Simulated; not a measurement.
# MgS (F-43m): H_S, q = 0, part 2 of 2

One charge state (0) of a hydrogen on a lattice site in MgS (F-43m), run in a cell of 54 host atoms with 1 S taken out and 1 H put in.

Plane-wave PAW DFT, r2SCAN; relaxation and single points of a defect supercell.

So far: Set-up; Relaxation, r2SCAN.

## Step 3: Levels and charges at this geometry

Level of this step: plane-wave PAW DFT, r2SCAN; single point of a neutral defect supercell on the structure relaxed with r2SCAN; PAW set soft_1.

The relaxed structure is kept and the sampling changed to a 2×2×2 shifted mesh. This run also reports how far each state near the gap is spread, and the spin density at the nuclei.

The sampling is now a 2×2×2 shifted mesh.

Contents of q0_M1.point/input.yaml:

```yaml
crystal:
  checkpoint: "../q0_M1.relax.run"
  host: checkpoint
basis:
  ecutwfc: 500
  xc_grid: 2
hamiltonian:
  xc: r2scan
  pseudopotentials: { kind: paw, paw: { folder: soft_1 } }
kpoints:
  mp_grid: { grid: [2, 2, 2], shift: [0.5, 0.5, 0.5] }
magnetization:
  spin_polarized: true
  initial_magnetization: 1
  spin_locking: { lock_magnetization: hard }
scf:
  occupations: { method: fermi_dirac, width: 0.01 }
  max_iter: 60
output:
  forces: true
  eigenvalues: true
  charged_corrections:
    epsilon: 4.14
    static_epsilon: 6.73
    defect_position: [0.416667, 0.416667, 0.416667]
  eigenstates: { localisation: true }
  populations: true
  efg: {}
checkpoint:
  read: "../q0_M1.relax.run"
  write: "../q0_M1.point.run"
  compress: false
  write_wavefunctions: false
  write_every: 100000
```

Launch:

```console
> dft run input.yaml --threads 4 --pin off --max-ram 15073MiB --backend cpu --events-out ev --progress --plain --runs-dir out
```

Numbers of over 12 decimals in the logs are rounded to 6 here.

What it wrote:

```text
[...]
crystal.checkpoint: the structure is that of <dir>, a `relax` run, at its step 12: its result, under r2scan at a charge of 0 e; 54 atoms read, 0 with a starting moment; crystal.structure_sha256 for this input is
[...]
Crystal: 54 atoms, lattice volume = 1226.153 Å³
Basis set: ecut = 500 eV, 30923 PW (Γ), exchange–correlation on 180×180×180 points (8 copies of the dense FFT grid, shifted against one another)
Bands: 268, of which v1, the nominal top of the filled ones, is band 214 counted from 1 (213 counted from 0)
Symmetry: 1 space group operations
[...]
k-points: 4 of 8 (time reversal used)
[...]
Stability of the state it starts from, as read at its close in the collinear treatment: not read, because the mixer in use, unlike msr1, does not test its closes by its own steps (another_mixer); its run was given moments
Starting moments: Σ|m| = 1 μB on 54 of 54 sites; this step starts from the density that it was given
[...]
SCF iter  11: F=-75663.892551 eV  HF=-75663.892551 eV  |F-HF|=1.37e-9  |Δ(HF+E_count)|=   1.96e-8  Δρ=2.63e-7 (↑2.63e-7 ↓2.49e-7)  dr2=2.86e-9  dr2_τ=4.73e-11  dr2_m=5.77e-11  M=1.000 μB ∫|m|=1.081 μB  ethr=3.23e-12  ⟨swp⟩=3.1  Hψ=4667  notcnv=0
SCF 1 converged in 11 iterations: F = -75663.892551 eV  dr2 = 2.86e-9
[...]
this state was not tested for a lower state beside it, because the mixer in use, unlike msr1, does not test its closes by its own steps (another_mixer; see scf.mixing.algorithm and scf.lower_state_search)
SCF converged after 11 iterations
Magnetization: 1.0000 μB (214.0000 up, 213.0000 down)
Absolute magnetization: 1.0764 μB (∫|ρ↑−ρ↓|, with the PAW one-centre terms)
[...]
Per-site moments (μB) at R_I (Å): [(3.7992946152717653e-6, 1.010882), (0.000374391, 1.011481), (0.00114676, 1.011966), [... 51 left out ...]
Free energy (F): -75663.892551 eV
[...]
Internal energy: -75663.892551 eV  (E = F + TS)
E sigma→0 (E₀):  -75663.892551 eV
Fermi energy:    5.985284 (↑ 6.217510, ↓ 4.638641) eV
[...]
--- Forces (eV/Å), atoms counted from 1 ---
  atom   1  Mg     0.00415608     0.00408777     0.00894604
  atom   2  S     -0.00440318    -0.00532237    -0.00794544
  [... 13 atoms left out ...]
  atom  16  S      0.00163269    -0.00952205    -0.00401117
  [... 7 atoms left out ...]
  atom  24  S      0.01069539    -0.00945807    -0.01246261
  [... 1 atom left out ...]
  atom  26  S     -0.01118055    -0.01134274    -0.01128139
  atom  27  Mg     0.01881291     0.01895988     0.02046634
  atom  28  H      0.04051718     0.04164281     0.02907629
  atom  29  Mg    -0.01883530    -0.01951726    -0.02916622
  atom  30  S     -0.01274407    -0.01497511     0.00360803
  [... 2 atoms left out ...]
  atom  33  Mg    -0.04298455     0.00075085     0.00781458
  [... 6 atoms left out ...]
  atom  40  S     -0.01224678     0.00261642    -0.00370658
  [... 4 atoms left out ...]
  atom  45  Mg     0.00136081    -0.04410252     0.00665486
  [... 9 atoms left out ...]
  max |Σ_I F_I| component: 1.83e-2 eV/Å
--- PAW observables at the nuclei: V_zz in 10²¹ V/m², potentials from the cell's mean, atoms counted from 1 ---
  [... 30 lines on atoms farther from the defect left out ...]
  atom  16  S  V_zz =    +2.051056   η = 0.0913   by run symmetry: allowed
            electrostatic potential = -1630.098713 V   contact ρ = 19864.414745 e/Å³   contact ρ_s (e/Å³): all electrons +0.116627, valence +0.113565
  [... 14 lines on atoms farther from the defect left out ...]
  atom  24  S  V_zz =    +0.380724   η = 0.0142   by run symmetry: allowed
[...]
atom  26  S  V_zz =    +1.955695   η = 0.0044   by run symmetry: allowed
[...]
atom  27  Mg V_zz =    +1.291796   η = 0.1040   by run symmetry: allowed
[...]
atom  28  H  V_zz =    +0.854951   η = 0.0015   by run symmetry: allowed
[...]
atom  29  Mg V_zz =    +1.253074   η = 0.2316   by run symmetry: allowed
[...]
atom  30  S  V_zz =    +2.100681   η = 0.0875   by run symmetry: allowed
[...]
atom  33  Mg V_zz =    +1.312663   η = 0.6247   by run symmetry: allowed
[...]
atom  40  S  V_zz =    +2.044720   η = 0.0900   by run symmetry: allowed
[...]
atom  45  Mg V_zz =    +1.312754   η = 0.6285   by run symmetry: allowed
[...]
--- Band table (eV; the first three rows and the last of 8) ---
[...]
[... further k-points left out ...]
--- Löwdin populations: 54 sites ---
  site symbol       q [e]    m [muB]
     0     Mg      8.5658     0.0000
     1      S      7.3190     0.0007
  [... 13 atoms left out ...]
    15      S      7.3199     0.0140
  [... 7 atoms left out ...]
    23      S      7.3228     0.0011
  [... 1 atom left out ...]
    25      S      7.3068     0.0014
    26     Mg      8.5640    -0.0014
    27      H      1.6707     0.0366
    28     Mg      8.5670    -0.0000
    29      S      7.3051     0.0025
  [... 2 atoms left out ...]
    32     Mg      8.7499     0.2369
  [... 6 atoms left out ...]
    39      S      7.3199     0.0140
  [... 4 atoms left out ...]
    44     Mg      8.7499     0.2370
  [... 9 atoms left out ...]
  spilling = 0.007869 (of n_electrons = 427.000000)
```

The job ended after 5.6 min (4 threads of Arm Neoverse V2, shared host; peak memory 8.3 GiB).

Under r2SCAN at a 2×2×2 shifted mesh the largest force component on this structure is 0.04 eV/Å.

States next to the filling edge at the first k-point, on the run's own zero (eigenstates.tsv). The participation number counts the atoms that a state is spread over, of 54; bands count from 0.

| spin | band | energy (eV) | occupation | participation | largest share on | share |
| --- | --- | --- | --- | --- | --- | --- |
| down | 207 | 2.433 | 1.00 | 30.5 | S4 | 0.06 |
| down | 208 | 2.447 | 1.00 | 29.9 | S40 | 0.06 |
| down | 209 | 2.498 | 1.00 | 28.3 | S54 | 0.06 |
| down | 210 | 2.506 | 1.00 | 30.9 | S30 | 0.05 |
| down | 211 | 2.638 | 1.00 | 29.5 | S30 | 0.05 |
| down | 212 | 2.644 | 1.00 | 32.3 | S6 | 0.05 |
| down | 213 | 6.629 | 0.00 | 12.1 | Mg33 | 0.17 |
| down | 214 | 7.335 | 0.00 | 47.3 | Mg33 | 0.04 |
| down | 215 | 7.517 | 0.00 | 35.8 | Mg27 | 0.08 |
| down | 216 | 7.657 | 0.00 | 49.1 | Mg33 | 0.04 |
| down | 217 | 7.658 | 0.00 | 48.5 | Mg45 | 0.04 |
| up | 208 | 2.441 | 1.00 | 30.0 | S40 | 0.06 |
| up | 209 | 2.492 | 1.00 | 28.5 | S54 | 0.06 |
| up | 210 | 2.499 | 1.00 | 30.5 | S30 | 0.05 |
| up | 211 | 2.633 | 1.00 | 29.2 | S36 | 0.05 |
| up | 212 | 2.637 | 1.00 | 31.2 | S6 | 0.05 |
| up | 213 | 5.305 | 1.00 | 6.2 | Mg33 | 0.25 |
| up | 214 | 7.202 | 0.00 | 45.2 | Mg27 | 0.05 |
| up | 215 | 7.435 | 0.00 | 36.9 | Mg29 | 0.06 |
| up | 216 | 7.555 | 0.00 | 20.3 | Mg33 | 0.13 |
| up | 217 | 7.558 | 0.00 | 44.4 | Mg45 | 0.06 |
| up | 218 | 7.717 | 0.00 | 45.1 | Mg45 | 0.05 |

Under r2SCAN at the first k-point of a 2×2×2 shifted mesh, the highest filled state is spin up, spread over 6 of 54 atoms, and the lowest empty one, 1.32 eV above it, is spin down, spread over 12 of 54 atoms.

Löwdin populations of the atoms near the centre, and their excess over far atoms of the same element, which can also hold differences between inequivalent host sites (the log counts sites from 0):

| atom | distance from the centre (Å) | electrons | excess |
| --- | --- | --- | --- |
| H28 | 1.09 | 1.671 | - |
| Mg29 | 2.35 | 8.567 | 0.001 |
| Mg45 | 2.40 | 8.750 | 0.184 |
| Mg33 | 2.40 | 8.750 | 0.184 |
| Mg27 | 2.41 | 8.564 | -0.002 |
| S30 | 3.88 | 7.305 | -0.014 |
| S40 | 3.88 | 7.320 | 0.000 |
| S26 | 3.88 | 7.307 | -0.013 |

The largest moments in the atoms' spheres: Mg45 0.05, Mg33 0.05, H28 0.05, S34 0.02, S46 0.02, S32 0.02 μB.

Isotropic hyperfine couplings from the contact spin densities (Fermi contact term with core polarisation, no dipolar part), the largest:

| atom | isotope | distance from the centre (Å) | contact spin density (e/Å³) | A (MHz) |
| --- | --- | --- | --- | --- |
| H28 | 1H | 1.09 | 0.177 | 117.3 |
| Mg33 | 25Mg | 2.40 | 1.66 | -67.2 |
| Mg45 | 25Mg | 2.40 | 1.66 | -67.2 |
| S34 | 33S | 4.07 | 0.445 | 22.6 |
| S46 | 33S | 4.07 | 0.444 | 22.6 |
| S32 | 33S | 4.05 | 0.419 | 21.3 |
| S44 | 33S | 4.05 | 0.418 | 21.3 |
| S40 | 33S | 3.88 | 0.117 | 6.0 |
| S16 | 33S | 3.89 | 0.117 | 5.9 |
| S30 | 33S | 3.88 | 0.113 | 5.7 |

From the caveats of place-levels on the r2SCAN run of this state at a 2×2×2 shifted mesh, each cut to its opening words:

- charge 0 (1 μB): flagged: stability check not made

## Step 4: Summary of results

| Quantity | Value |
| --- | --- |
| charge | 0 |
| total moment | 1.00 μB, locked in the input |
| energy gained in the first finished relaxation of this state as set up | 1.22 eV, from the randomly displaced start |
| largest displacement from the ideal sites | 1.09 Å |
| neighbours of H28 | Mg 1.87, Mg 1.89, Mg 3.22, Mg 3.22, S 3.34, S 3.34, S 3.36, S 3.36 Å |
| move of H28 off its site | 1.09 Å |
| highest filled state at the first k-point | spin up, spread over 6 of 54 atoms |
| lowest empty state at the first k-point | 1.32 eV above it, spin down, spread over 12 of 54 atoms |
| largest contact hyperfine coupling | 117 MHz (1H, H28) |

In words: At charge 0 the cell relaxes by 1.22 eV from its start (a figure that depends in part on that start) in its first finished relaxation; after the last one (r2SCAN) atoms stand up to 1.09 Å from the ideal sites; at the first k-point the highest filled state is spread over 6 of 54 atoms and the lowest empty one lies 1.32 eV above it. place-levels (r2SCAN) holds charge 0 at 1 μB, and puts (+1/0) at 3.16 eV and (0/−1) at 3.19 eV above the valence top, with a gap of 4.14 eV. The energy fell by 1.216 eV from the randomly displaced start; against the sites as typed, H28 ends farthest off, by 1.09 Å, once the mean shift is taken out. H28 ends 1.09 Å from where it was put, so the defect's name tells the start alone. Limits: r2SCAN makes the gap too small and tends to spread out bound carriers.

[Logs are printed without paths, hosts, clocks, repeated set-up lines and the standing remarks that a program may print on its own settings, such as how far it seeks lower states.]

[Hosts, paths, dates, database ids (printed as entryN), source tags and the programs' standing remarks are cut or masked in the printed files.]

[A defect's name tells the site on which it was built; relaxed atoms can leave that site.]

[For some hosts the program warned that the k-mesh of the response run may be too coarse for force constants and the static dielectric constant; such warnings are not shown here.]
